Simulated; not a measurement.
# Y_Mg in MgF2 (P4_2/mnm), charge 0

Aim: the structure, spin and electronic states of Y_Mg in MgF2 (P4_2/mnm) with charge 0. The model is a cell of 72 host atoms with 1 Mg taken out and 1 Y put in.

Main program and level: unnamed code; plane-wave PAW DFT, PBEsol; relaxation and single points of a defect supercell.

### 1. Set-up

The cell holds 72 atoms: 23 Mg, 48 F and 1 Y. Its edges and angles: a = 9.279 Å, b = 9.279 Å, c = 9.191 Å, α = 90.0°, β = 90.0°, γ = 90.0°. It derives from MgF2 (space group P4_2/mnm). Nearest the centre at fractional (0.500, 0.500, 0.667): Y68 at 0.00 Å, F15 at 1.99 Å, F71 at 1.99 Å, F28 at 2.00 Å, F54 at 2.00 Å, F34 at 2.00 Å, F48 at 2.00 Å, Mg62 at 3.06 Å.

Coordinates:

```xyz
72
Lattice="9.2787 0.0000 0.0000 0.0000 9.2787 0.0000 0.0000 0.0000 9.1909" Properties=species:S:1:pos:R:3 pbc="T T T"
Mg    2.3197    2.3197    1.5318
Mg    0.0000    0.0000    0.0000
F     3.2315    3.2315    0.0000
F     3.7276    0.9118    1.5318
F     1.4079    1.4079    0.0000
F     0.9118    3.7276    1.5318
Mg    2.3197    2.3197    4.5955
Mg    0.0000    0.0000    3.0636
F     3.2315    3.2315    3.0636
F     3.7276    0.9118    4.5955
F     1.4079    1.4079    3.0636
F     0.9118    3.7276    4.5955
Mg    2.3197    2.3197    7.6591
Mg    0.0000    0.0000    6.1273
F     3.2315    3.2315    6.1273
F     3.7276    0.9118    7.6591
F     1.4079    1.4079    6.1273
F     0.9118    3.7276    7.6591
Mg    2.3197    6.9591    1.5318
Mg    0.0000    4.6394    0.0000
F     3.2315    7.8709    0.0000
F     3.7276    5.5512    1.5318
F     1.4079    6.0472    0.0000
F     0.9118    8.3669    1.5318
Mg    2.3197    6.9591    4.5955
Mg    0.0000    4.6394    3.0636
F     3.2315    7.8709    3.0636
F     3.7276    5.5512    4.5955
F     1.4079    6.0472    3.0636
F     0.9118    8.3669    4.5955
Mg    2.3197    6.9591    7.6591
Mg    0.0000    4.6394    6.1273
F     3.2315    7.8709    6.1273
F     3.7276    5.5512    7.6591
F     1.4079    6.0472    6.1273
F     0.9118    8.3669    7.6591
Mg    6.9591    2.3197    1.5318
Mg    4.6394    0.0000    0.0000
F     7.8709    3.2315    0.0000
F     8.3669    0.9118    1.5318
F     6.0472    1.4079    0.0000
F     5.5512    3.7276    1.5318
Mg    6.9591    2.3197    4.5955
Mg    4.6394    0.0000    3.0636
F     7.8709    3.2315    3.0636
F     8.3669    0.9118    4.5955
F     6.0472    1.4079    3.0636
F     5.5512    3.7276    4.5955
Mg    6.9591    2.3197    7.6591
Mg    4.6394    0.0000    6.1273
F     7.8709    3.2315    6.1273
F     8.3669    0.9118    7.6591
F     6.0472    1.4079    6.1273
F     5.5512    3.7276    7.6591
Mg    6.9591    6.9591    1.5318
Mg    4.6394    4.6394    0.0000
F     7.8709    7.8709    0.0000
F     8.3669    5.5512    1.5318
F     6.0472    6.0472    0.0000
F     5.5512    8.3669    1.5318
Mg    6.9591    6.9591    4.5955
Mg    4.6394    4.6394    3.0636
F     7.8709    7.8709    3.0636
F     8.3669    5.5512    4.5955
F     6.0472    6.0472    3.0636
F     5.5512    8.3669    4.5955
Mg    6.9591    6.9591    7.6591
Y     4.6394    4.6394    6.1273
F     7.8709    7.8709    6.1273
F     8.3669    5.5512    7.6591
F     6.0472    6.0472    6.1273
F     5.5512    8.3669    7.6591
```

Screening for the image-charge correction: ε∞ = (2.03, 2.03, 2.06), ε0 = (5.73, 5.73, 4.84), from a response run on this crystal (DFPT, PBEsol) at that run's own cell.

The cell's shortest repeat is 9.2 Å.

The run is spin-polarised, with the moment locked to 1 μB.

### 2. Relaxation, PBEsol

Random displacements of about 0.05 Å break the site symmetry at the start, so that the relaxation can reach a distorted minimum if there is one. Forces are taken at one point at (¼, ¼, ¼). The electron count is odd, so at least one spin is unpaired; this run locks the moment at 1 μB.

Contents of q0_M1.relax/input.yaml:

```yaml
crystal:
  lattice:
    - [4.63936861, 0.0, 0.0]
    - [0.0, 4.63936861, 0.0]
    - [0.0, 0.0, 3.06364118]
  atoms:
    - { symbol: Mg, position: [0.5, 0.5, 0.5] }
    - { symbol: Mg, position: [0.0, 0.0, 0.0] }
    - { symbol: F, position: [0.69653738, 0.69653738, 0.0] }
    - { symbol: F, position: [0.80346262, 0.19653738, 0.5] }
    - { symbol: F, position: [0.30346262, 0.30346262, 0.0] }
    - { symbol: F, position: [0.19653738, 0.80346262, 0.5] }
  supercell: [2, 2, 3]
  defects: [{ substitution: { at: 67, symbol: "Y" } }]
basis:
  ecutwfc: 420
  xc_grid: 2
hamiltonian:
  xc: pbesol
  pseudopotentials: { kind: paw, paw: { folder: soft_1 }, xc_functional: pbe }
kpoints:
  mp_grid: { grid: [1, 1, 1], shift: [0.25, 0.25, 0.25] }
magnetization:
  spin_polarized: true
  initial_magnetization: 1
  spin_locking: { lock_magnetization: hard }
scf:
  occupations: { method: fixed }
  max_iter: 60
output:
  forces: true
  charged_corrections: { epsilon: [2.03, 2.03, 2.06], static_epsilon: [5.73, 5.73, 4.84] }
relax:
  f_tol: 0.02
  max_steps: 80
  random_displacement: { amplitude: 0.05, seed: 4713 }
checkpoint:
  write: "../q0_M1.relax.run"
  compress: false
  write_wavefunctions: true
  write_every: 100000
```

On the command line:

```console
$ dft run input.yaml --threads 4 --pin off --max-ram 7536MiB --backend cpu --events-out ev --progress --plain --runs-dir out
```

Numbers of over 12 decimals in the logs are rounded to 6 here.

The program printed:

```text
[... repeated set-up lines and file paths are left out, and long positions are rounded to six places ...]
Engine: dft, aarch64-unknown-linux-gnu
Pseudopotentials: kind: paw
Pseudopotential: Mg, paw, valence charge 10, recommended cutoff 420 eV (normal), soft_1/Mg.paw
Pseudopotential: F, paw, valence charge 7, recommended cutoff 420 eV (normal), soft_1/F.paw
Pseudopotential: Y, paw, valence charge 11, recommended cutoff 420 eV (normal), soft_1/Y.paw
Functional definition: PBEsol
  exchange = pbesol_x
  correlation = pbesol_c
Crystal: 72 atoms, lattice volume = 791.292 Å³
Basis set: ecut = 420 eV, 15483 PW (Γ), exchange–correlation on 128×128×128 points (8 copies of the dense FFT grid, shifted against one another)
Bands: 361, of which v1, the nominal top of the filled ones, is band 289 counted from 1 (288 counted from 0)
Symmetry: 1 space group operations
k-points: 1
Non-local potential: Mg, projectors of the file, l = 0: 3, l = 1: 2, l = 2: 1
Non-local potential: F, projectors of the file, l = 0: 2, l = 1: 2, l = 2: 1
Non-local potential: Y, projectors of the file, l = 0: 3, l = 1: 2, l = 2: 2, l = 3: 1
PAW form: soft (Blöchl's): semilocal exchange-correlation on the pseudo side does not see the compensation charge
PAW frozen core: Mg, regenerated for the run's functional, and the local potential with it (the file was generated under x = pbe(κ = 0.804, μ = 0.219515), c = pbe(β = 0.066725))
PAW frozen core: F, regenerated for the run's functional, and the local potential with it (the file was generated under x = pbe(κ = 0.804, μ = 0.219515), c = pbe(β = 0.066725))
PAW frozen core: Y, regenerated for the run's functional, and the local potential with it (the file was generated under x = pbe(κ = 0.804, μ = 0.219515), c = pbe(β = 0.066725))
PAW one-centre angular grid: Mg, 110 points (default); XC on 64 Gauss nodes
PAW one-centre angular grid: F, 110 points (default); XC on 64 Gauss nodes
PAW one-centre angular grid: Y, 590 points (default); XC on 64 Gauss nodes
Initial density: superposition of atomic densities (chi_scale 0.1, normalization cell, long waves kept (reshape's long-wave potential 0.14 eV rms))
Starting moments: Σ|m| = 1 μB on 72 of 72 sites
Initial wavefunctions: pseudopotential atomic-orbital guess
Functional: x = pbesol(κ = 0.804, μ = 0.123457), c = pbesol(β = 0.046)
SCF iter   1: F=—  HF=-86337.527175 eV  |F-HF|=—  |Δ(HF+E_count)|=         —  Δρ=6.04e-2 (↑6.04e-2 ↓5.90e-2)  dr2=8.49e1  dr2_m=3.02e-1  M=1.000 μB ∫|m|=1.078 μB  β_m=0.30  ethr=3.10e-3  ⟨swp⟩=4.0  Hψ=2138  notcnv=0  defer=140
preconditioner: auto → Resta (q_TF=auto, 2.588 Å⁻¹)  ε∞=3.8  [insulator: Δε(μ)=0.323 eV  Ē_g=13.507 eV  n_scr=250 (ndim 8)  ℏωp=22.4 eV  f_vac=0.002  ε∞_Penn≈3.8]
spin=Collinear: Resta preconditioning applied to the charge; magnetization (m = ρ↑ − ρ↓) channel mixes plain (no charge-response kernel on spin).
SCF iter   2: F=—  HF=-86318.988291 eV  |F-HF|=—  |Δ(HF+E_count)|=    1.85e1  Δρ=3.48e-2 (↑3.34e-2 ↓3.48e-2)  dr2=2.95e1  dr2_m=1.46e-2  M=1.000 μB ∫|m|=1.007 μB  β_m=0.47  ethr=3.10e-3  ⟨swp⟩=3.0  Hψ=1320  notcnv=0  defer=132
SCF iter   3: F=—  HF=-86311.182919 eV  |F-HF|=—  |Δ(HF+E_count)|=    7.81e0  Δρ=1.23e-2 (↑1.18e-2 ↓1.23e-2)  dr2=5.32e0  dr2_m=1.79e-3  M=1.000 μB ∫|m|=1.014 μB  β_m=0.62  ethr=3.10e-3  ⟨swp⟩=2.5  Hψ=1317  notcnv=0  defer=134
SCF iter   4: F=—  HF=-86309.795582 eV  |F-HF|=—  |Δ(HF+E_count)|=    1.39e0  Δρ=2.95e-3 (↑2.95e-3 ↓2.90e-3)  dr2=3.16e-1  dr2_m=2.93e-4  M=1.000 μB ∫|m|=1.022 μB  β_m=0.70  ethr=9.22e-4  ⟨swp⟩=3.0  Hψ=1402  notcnv=0  defer=140
SCF iter   5: F=—  HF=-86309.767673 eV  |F-HF|=—  |Δ(HF+E_count)|=   2.79e-2  Δρ=1.33e-3 (↑1.32e-3 ↓1.33e-3)  dr2=4.42e-2  dr2_m=4.40e-5  M=1.000 μB ∫|m|=1.024 μB  β_m=0.75  ethr=5.48e-5  ⟨swp⟩=2.0  Hψ=1075  notcnv=0  defer=140
SCF iter   6: F=—  HF=-86309.778404 eV  |F-HF|=—  |Δ(HF+E_count)|=   1.07e-2  Δρ=6.07e-4 (↑6.02e-4 ↓6.07e-4)  dr2=8.03e-3  dr2_m=1.86e-6  M=1.000 μB ∫|m|=1.024 μB  β_m=0.76  ethr=7.66e-6  ⟨swp⟩=2.5  Hψ=1075  notcnv=0  defer=141
SCF iter   7: F=—  HF=-86309.783491 eV  |F-HF|=—  |Δ(HF+E_count)|=   5.09e-3  Δρ=1.61e-4 (↑1.61e-4 ↓1.60e-4)  dr2=5.59e-4  dr2_m=1.63e-6  M=1.000 μB ∫|m|=1.024 μB  β_m=0.79  ethr=1.39e-6  ⟨swp⟩=2.0  Hψ=984  notcnv=0  defer=141
SCF iter   8: F=—  HF=-86309.783947 eV  |F-HF|=—  |Δ(HF+E_count)|=   4.57e-4  Δρ=5.15e-5 (↑5.15e-5 ↓4.97e-5)  dr2=5.63e-5  dr2_m=1.44e-7  M=1.000 μB ∫|m|=1.024 μB  β_m=0.88  ethr=9.69e-8  ⟨swp⟩=2.0  Hψ=980  notcnv=0  defer=141
SCF iter   9: F=-86309.784016 eV  HF=-86309.784016 eV  |F-HF|=3.75e-8  |Δ(HF+E_count)|=   6.91e-5  Δρ=1.52e-5 (↑1.52e-5 ↓1.49e-5)  dr2=4.61e-6  dr2_m=1.13e-8  M=1.000 μB ∫|m|=1.024 μB  ethr=1.73e-9  ⟨swp⟩=4.0  Hψ=2035  notcnv=0
SCF 1 converged in 9 iterations: F = -86309.784016 eV  dr2 = 4.61e-6
  greatest PAW one-centre occupation: 1.000 electrons in one spin orbital (limit 2), on the Mg atom at site 54 (counted from 0), in its partial waves of l = 0
relax step   1: F+E_penalty+E_count = -86309.78401630 eV  Δ(F+E_penalty+E_count) = +0.000e0 eV  max|allowed force component| = 2.434e0 eV/Å  Δτ_max = 0.0000 Å  (9 SCF iters, dr2 threshold 1.00e-5 eV, accepted)
[... the SCF cycles and remarks between the steps are left out from here to the last step ...]
relax step   2: F+E_penalty+E_count = -86311.35598873 eV  Δ(F+E_penalty+E_count) = -1.572e0 eV  max|allowed force component| = 1.019e0 eV/Å  Δτ_max = 0.1189 Å  (6 SCF iters, dr2 threshold 1.00e-4 eV, accepted)
relax step   3: F+E_penalty+E_count = -86311.91724147 eV  Δ(F+E_penalty+E_count) = -5.613e-1 eV  max|allowed force component| = 2.755e-1 eV/Å  Δτ_max = 0.1307 Å  (6 SCF iters, dr2 threshold 6.49e-5 eV, accepted)
relax step   4: F+E_penalty+E_count = -86311.94180300 eV  Δ(F+E_penalty+E_count) = -2.456e-2 eV  max|allowed force component| = 5.702e-2 eV/Å  Δτ_max = 0.0255 Å  (6 SCF iters, dr2 threshold 5.55e-6 eV, accepted)
relax step   5: F+E_penalty+E_count = -86311.94514329 eV  Δ(F+E_penalty+E_count) = -3.340e-3 eV  max|allowed force component| = 2.732e-2 eV/Å  Δτ_max = 0.0131 Å  (8 SCF iters, accepted)
SCF iter   1: F=—  HF=-86311.943804 eV  |F-HF|=—  |Δ(HF+E_count)|=         —  Δρ=2.42e-4 (↑2.42e-4 ↓2.01e-4)  dr2=9.64e-4  dr2_m=3.45e-5  M=1.000 μB ∫|m|=1.034 μB  β_m=0.30  ethr=9.97e-6  ⟨swp⟩=4.0  Hψ=1279  notcnv=0  defer=141
SCF iter   2: F=—  HF=-86311.943721 eV  |F-HF|=—  |Δ(HF+E_count)|=   8.33e-5  Δρ=1.58e-4 (↑1.58e-4 ↓1.41e-4)  dr2=3.62e-4  dr2_m=1.04e-5  M=1.000 μB ∫|m|=1.034 μB  β_m=0.53  ethr=1.67e-7  ⟨swp⟩=1.5  Hψ=773  notcnv=0  defer=132
SCF iter   3: F=—  HF=-86311.943688 eV  |F-HF|=—  |Δ(HF+E_count)|=   3.29e-5  Δρ=4.25e-5 (↑4.25e-5 ↓3.43e-5)  dr2=2.62e-5  dr2_m=1.14e-6  M=1.000 μB ∫|m|=1.034 μB  β_m=0.63  ethr=6.28e-8  ⟨swp⟩=2.0  Hψ=1117  notcnv=0  defer=132
SCF iter   4: F=—  HF=-86311.945565 eV  |F-HF|=—  |Δ(HF+E_count)|=   1.88e-3  Δρ=1.20e-5 (↑1.20e-5 ↓7.87e-6)  dr2=2.89e-6  dr2_m=1.18e-7  M=1.000 μB ∫|m|=1.034 μB  β_m=0.79  ethr=4.54e-9  ⟨swp⟩=2.0  Hψ=1117  notcnv=0  defer=132
SCF iter   5: F=—  HF=-86311.945566 eV  |F-HF|=—  |Δ(HF+E_count)|=   5.93e-7  Δρ=6.04e-6 (↑6.04e-6 ↓5.74e-6)  dr2=7.56e-7  dr2_m=3.93e-9  M=1.000 μB ∫|m|=1.034 μB  β_m=0.75  ethr=5.01e-10  ⟨swp⟩=2.0  Hψ=1121  notcnv=0  defer=132
SCF iter   6: F=-86311.945566 eV  HF=-86311.945566 eV  |F-HF|=3.48e-9  |Δ(HF+E_count)|=   9.31e-8  Δρ=1.49e-6 (↑1.45e-6 ↓1.49e-6)  dr2=5.72e-8  dr2_m=5.76e-10  M=1.000 μB ∫|m|=1.034 μB  ethr=1.73e-11  ⟨swp⟩=2.0  Hψ=2238  notcnv=0
SCF 6 converged in 6 iterations: F = -86311.945566 eV  dr2 = 5.72e-8
relax step   6: F+E_penalty+E_count = -86311.94556554 eV  Δ(F+E_penalty+E_count) = -4.223e-4 eV  max|allowed force component| = 4.551e-3 eV/Å  Δτ_max = 0.0080 Å  (6 SCF iters, accepted)
NSCF: frozen V_eff on 1 k-points
the band table was solved once a step of the walk had ended and its energy, with any forces and stress, was formed, with the checks that follow a solve (2953 applications of the Hamiltonian). They found nothing against the state; [...]
SCF converged after 6 iterations
Stability checked in part: among states of this total moment the steps that led to this state did not find it unstable. No probe was made; neither looks for a lower state of another moment (fixed_total_moment; see scf.lower_state_search)
Magnetization: 1.0000 μB (289.0000 up, 288.0000 down)
Absolute magnetization: 1.0359 μB (∫|ρ↑−ρ↓|, with the PAW one-centre terms)
Spin contamination: 0.0008 ħ² per cell (⟨S²⟩ above its minimum at these occupations)
Per-site moments (μB) at R_I (Å): [(0.00112871, 0.819744), (0.00106101, 0.812553), (0.00116703, 0.822667), [... 69 left out ...]
Free energy (F): -86311.945566 eV
Harris-Foulkes:  -86311.945566 eV  (|F-HF|=3.48e-9)
Internal energy: -86311.945566 eV  (E = F + TS)
E sigma→0 (E₀):  -86311.945566 eV
Fermi energy:    9.679907 (↑ 9.679907, ↓ 2.395116) eV
--- Per-component energies (eV) ---
  E_band       = -9551.623700
  E_kinetic    = 11507.348715
  E_local      = -65233.829205  (includes V_loc(G=0)·N_el)
  E_nonlocal   = 8721.483991
  E_hartree    = 22850.353673
  E_xc         = -4463.314877
  E_vxc        = -5741.272076  (∫ρ·V_xc dr)
  E_paw        = -18947.583356  (= ΣΔE_a)
  E_vpaw       = -4506.085088  (= ΣTr[D̂ρ^β])
  E_aug_tail   = 0.029359  (compensation charges beyond the density's cutoff)
  E_ewald      = -40749.973721
  E_core_change = 3.539854  (= ΣΔE_core)
  E_smearing   = -0.000000  (= −TS)
  E_closure    = -0.000000  (closes the sum)
  Σ components = -86311.945566   (vs F -86311.945566, Δ=0.00e0)
--- Forces (eV/Å), atoms counted from 1 ---
  atom   1  Mg    -0.00070199    -0.00062797     0.00001343
  atom   2  Mg     0.00078089    -0.00000245     0.00136286
  [... 12 atoms left out ...]
  atom  15  F      0.00124149     0.00205256     0.00145403
  [... 12 atoms left out ...]
  atom  28  F      0.00172951    -0.00249597     0.00123313
  [... 5 atoms left out ...]
  atom  34  F     -0.00038905    -0.00265384     0.00061987
  atom  35  F     -0.00124418    -0.00011488     0.00073319
  [... 12 atoms left out ...]
  atom  48  F      0.00121016     0.00186075     0.00279466
  [... 5 atoms left out ...]
  atom  54  F     -0.00021900     0.00028902    -0.00143615
  [... 1 atom left out ...]
  atom  56  Mg     0.00117430     0.00019259    -0.00208421
  [... 5 atoms left out ...]
  atom  62  Mg    -0.00037904    -0.00146965     0.00455067
  [... 5 atoms left out ...]
  atom  68  Y      0.00047669    -0.00143836    -0.00430870
  [... 2 atoms left out ...]
  atom  71  F     -0.00091923    -0.00187958    -0.00110378
  [... 1 atom left out ...]
  max |Σ_I F_I| component: 1.51e-5 eV/Å
--- Band table (eV) ---
  k-point 0 ↑: bands = ["-67.9908", "-67.9908", "-67.9898", "-67.9895", [... 353 left out ...] "18.0067", "18.0134", "18.0397", "18.0627"]
  k-point 0 ↓: bands = ["-67.9892", "-67.9892", "-67.9882", "-67.9879", [... 353 left out ...] "18.0504", "18.0580", "18.0731", "18.0889"]
--- Relaxed structure (6 steps of the walk, 6 accepted, 0 SCFs on fresh bases) ---
  F+E_penalty+E_count = -86311.94556554 eV   max|allowed force component| = 4.551e-3 eV/Å
  atoms:
    - { symbol: Mg, position: [0.250273, 0.250345, 0.166881] }
    - { symbol: Mg, position: [-7.534586405034412e-5, -3.082744328722462e-5, 0.001649] }
    [... 12 atoms left out ...]
    - { symbol: F, position: [0.336895, 0.336625, 0.666844] }
    [... 12 atoms left out ...]
    - { symbol: F, position: [0.398467, 0.601735, 0.475822] }
    [... 5 atoms left out ...]
    - { symbol: F, position: [0.398478, 0.601730, 0.857913] }
    - { symbol: F, position: [0.153154, 0.650983, 0.666855] }
    [... 12 atoms left out ...]
    - { symbol: F, position: [0.601364, 0.398206, 0.475777] }
    [... 5 atoms left out ...]
    - { symbol: F, position: [0.601400, 0.398229, 0.857956] }
    [... 1 atom left out ...]
    - { symbol: Mg, position: [0.499921, 0.499977, 0.011691] }
    [... 5 atoms left out ...]
    - { symbol: Mg, position: [0.499896, 0.499967, 0.322038] }
    [... 5 atoms left out ...]
    - { symbol: Y, position: [0.499944, 0.499953, 0.666885] }
    [... 2 atoms left out ...]
    - { symbol: F, position: [0.662956, 0.663308, 0.666910] }
    [... 1 atom left out ...]
```

Run time: 2.4 min. Hardware: 4 threads of Arm Neoverse V2, shared host; peak memory 3.2 GiB.

Step by step:

```csv
step,energy less that of the first step (eV),largest force component (eV/Å)
1,0.0000,2.4343
2,-1.5720,1.0188
3,-2.1332,0.2755
4,-2.1578,0.0570
5,-2.1611,0.0273
6,-2.1615,0.0046
```

The atoms that moved most (Å, from the sites as typed, ahead of the random displacement):

```csv
atom,dx,dy,dz,length
F48,0.029,-0.032,-0.224,0.229
F54,0.030,-0.032,0.224,0.229
F28,-0.030,0.033,-0.224,0.228
F34,-0.030,0.032,0.224,0.228
F15,-0.105,-0.108,0.000,0.150
F71,0.105,0.108,0.000,0.150
Mg62,0.000,0.000,-0.106,0.106
Mg56,0.000,0.000,0.106,0.106
```

The largest force component ends at 0.0046 eV/Å, within the tolerance of 0.02 eV/Å. The energy fell by 2.16 eV, counted from the randomly displaced start.

Neighbours of Y68 at the end:

```csv
atom,distance (Å)
F71,2.141
F15,2.141
F34,2.205
F54,2.205
F48,2.205
F28,2.205
Mg56,3.169
Mg62,3.169
```

(Continued in part 2 of 2.)

[Logs are printed without paths, hosts, clocks, repeated set-up lines and the standing remarks that a program may print on its own settings, such as how far it seeks lower states.]

[Hosts, paths, dates, database ids (printed as entryN), source tags and the programs' standing remarks are cut or masked in the printed files.]

[A defect's name tells the site on which it was built; relaxed atoms can leave that site.]

[For some hosts the program warned that the k-mesh of the response run may be too coarse for force constants and the static dielectric constant; such warnings are not shown here.]
